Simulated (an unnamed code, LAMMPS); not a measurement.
# A vacancy of O at several sites of glassy 73SiO2-23BaO-4TiO2 (mol %) (72 atoms): runs compared

Aim: make a vacancy of O at several sites of glassy 73SiO2-23BaO-4TiO2 (mol %) (72 atoms), relax each, and compare their energies.

Computed with the unnamed code: Kohn-Sham DFT, PBE, PAW (set soft_2), plane waves.

## 1. The cell as built

The cell holds 72 atoms: 19 Si, 6 Ba, 1 Ti and 46 O. Its edges and angles: a = 10.303 Å, b = 10.303 Å, c = 10.303 Å, α = 90.0°, β = 90.0°, γ = 90.0°. 72 atoms (19 Si, 6 Ba, 1 Ti, 46 O) placed at random at 3.15 g/cm³, melted at 4000 K for 10 ps at fixed volume with the Morse and Coulomb pair potential with partial charges (Pedone, Malavasi, Menziani, Cormack and Segre, J. Phys. Chem. B 110, 11780 (2006)). Quenched from 4000 K to 300 K at 8 K/ps and fixed volume, held 10 ps at zero pressure.

Limits known from the start: The quench rate of 8 K/ps far exceeds what a furnace or splat quench reaches, so expect more defects and frozen-in strain than in a real sample. The starting topology of bonds comes from the classical model, and needn't be the one that DFT or experiment would give. Only the Γ point is sampled, in a cell whose shortest periodic width is 10 Å. Spin–orbit coupling is left out, which matters for the levels of the heavy elements.

## 2. The reference run

The reference is a single point at the end of the relaxation.

Every defect cell starts from the geometry of this run and is relaxed in the fixed cell.

Its input, with most atom lines left out:

```yaml
crystal:
  lattice:
    - [10.30279, 0.0, 0.0]
    - [0.0, 10.30279, 0.0]
    - [0.0, 0.0, 10.30279]
  atoms:
    - { symbol: Si, position: [0.41635, 0.01594, 0.82833] }
    - { symbol: Si, position: [0.30945, 0.63953, 0.58233] }
    - { symbol: Si, position: [0.50996, 0.61649, 0.09787] }
    - { symbol: Si, position: [0.97491, 0.38361, 0.76365] }
    - { symbol: Si, position: [0.1102, 0.33786, 0.02436] }
    - { symbol: Si, position: [0.01563, 0.66527, 0.68408] }
    - { symbol: Si, position: [0.0432, 0.0604, 0.11355] }
    [... atom lines 8 to 72 left out ...]
kpoints:
  mp_grid: { grid: [1, 1, 1] }
hamiltonian:
  xc: pbe
scf:
  occupations: { method: gaussian, width: 0.025 }
output:
  forces: true
  stress: true
  populations: true
  dos:
    method: { smearing: { sigma: 0.08 } }
    de: 0.1
    projected: { site_lists: { Ba: [Ba], O: [O], Si: [Si], Ti: [Ti] } }
  eigenvalues: true
  write_density: true
  write_potential: true
  volumetric_format: npy
  elf: true
```

| Item | Value |
| --- | --- |
| free energy per atom | -1062.0646 eV/atom |
| r.m.s. force component | 0.01372 eV/Å |
| pressure | -0.07848 GPa |

Filled and empty levels are parted by 4.12 eV (at Γ alone); a semilocal functional tends to put such gaps too low. In a disordered cell it changes from sample to sample, and tail or defect levels can set it.

## 3. The runs

Each row is one run, on 4 threads of Arm Neoverse V1, shared host. The free energy is the program's total, comparable only between runs with the same functional, potentials and atoms.

```
                                 run  atoms    outcome  ionic steps, all passes  free energy (eV)     time  host memory (GiB)
           Single point at the start     72  converged                        -        -76462.327    9.1 s                1.3
                          Relaxation     72  converged                       13        -76468.651     93 s                1.3
Single point at the relaxed geometry     72  converged                        -        -76468.651     15 s                1.3
              Vacancy of O, site O40     71  converged                       13        -75899.104  4.7 min                2.0
              Vacancy of O, site O61     71  converged                       19        -75898.568  6.7 min                2.0
              Vacancy of O, site O45     71  converged                       12        -75898.554  4.4 min                2.0
              Vacancy of O, site O65     71  converged                        9        -75898.214  3.5 min                2.0
              Vacancy of O, site O35     71  converged                       20        -75898.453  6.9 min                2.0
              Vacancy of O, site O38     71  converged                       21        -75899.037  7.5 min                2.0
```

In some runs the program notes that the exchange-correlation potential is rough where the density is thin and starting moments were not kept.

The surroundings of site O40, the cheapest one, after relaxation: 14 atoms, nearest first, with positions taken from that point. Atoms keep their numbers of the cell before the removal, where the removed atom was number 40.

```csv
atom,x,y,z,distance (Å),bonds
Si4,-0.18,-0.97,0.88,1.32,4
Si6,0.13,1.32,0.30,1.36,4
O51,-1.08,1.85,-0.71,2.26,2
O65,1.62,1.60,-0.41,2.31,2
O67,0.12,-2.31,-0.08,2.31,3
O37,-1.72,-1.26,1.27,2.49,2
O41,0.87,-1.08,2.15,2.56,2
O56,0.15,2.18,1.65,2.74,3
O31,-1.94,-1.93,-1.75,3.26,2
Si16,-1.07,-3.05,-0.97,3.38,4
O53,3.04,-0.32,-1.52,3.42,3
Si2,3.16,1.24,-0.87,3.50,4
O60,1.17,0.07,-3.34,3.54,3
Si13,-2.65,2.27,-0.85,3.59,4
```

The column of bonds counts only the pairs O-Si within 2.08 Å, O-Ba within 3.29 Å, O-Ti within 2.64 Å, Si-Si within 2.51 Å; other neighbours, such as metal atoms beside each other in a compound, aren't counted, and periodic images can show an atom twice.

## 4. The sites compared

All these cells hold the same atoms, so their energies can be compared with no chemical potential.

```csv
site,neighbours,mean distance (Å),atoms within 6 Å,energy over the best site (eV),before relaxation (eV),gain on relaxing (eV)
O40,Si2,1.62,59,0.00,0.43,1.32
O38,Si2,1.63,57,0.07,0.58,1.40
O61,Ba4Si,2.72,58,0.54,0.00,0.35
O45,TiSi,1.73,60,0.55,0.52,0.86
O35,Ba2Si,2.25,62,0.65,0.15,0.38
O65,Si2,1.67,60,0.89,0.60,0.60
```

Neighbours are those of the relaxed host within 2.08 Å (O-Si), 3.29 Å (O-Ba), 2.64 Å (O-Ti); other pairs aren't counted.

## 5. Outcome

The cheapest site is O40 (2 neighbours, Si2); the dearest, O65 (2 neighbours, Si2), costs 0.89 eV more. By coordination the energies over the best site are 0.00 to 0.89 eV with 2 neighbours, 0.65 eV with 3 neighbours and 0.54 eV with 5 neighbours. Relaxation changes the order: the best site before relaxing was O61.

**Limits.** Defects are neutral and interact with their images. The reference ran with gaussian smearing of 0.025 eV, but 6 of the 6 defect cells with fermi-dirac smearing of 0.025 eV, spin polarised. In a disordered cell the relaxation can also rearrange atoms far from the site. In the spin-polarised runs the search for a state of lower energy was switched off. Only 6 of the 46 O sites were tried; unless symmetry makes the others alike to these, a cheaper one may exist.

The DFT runs together took 36 min of wall time.

[Logs are printed without paths, hosts, clocks, repeated set-up lines and the standing remarks that a program may print on its own settings, such as how far it seeks lower states.]

[Hosts, paths, dates, database ids (printed as entryN), source tags and the programs' standing remarks are cut or masked in the printed files.]
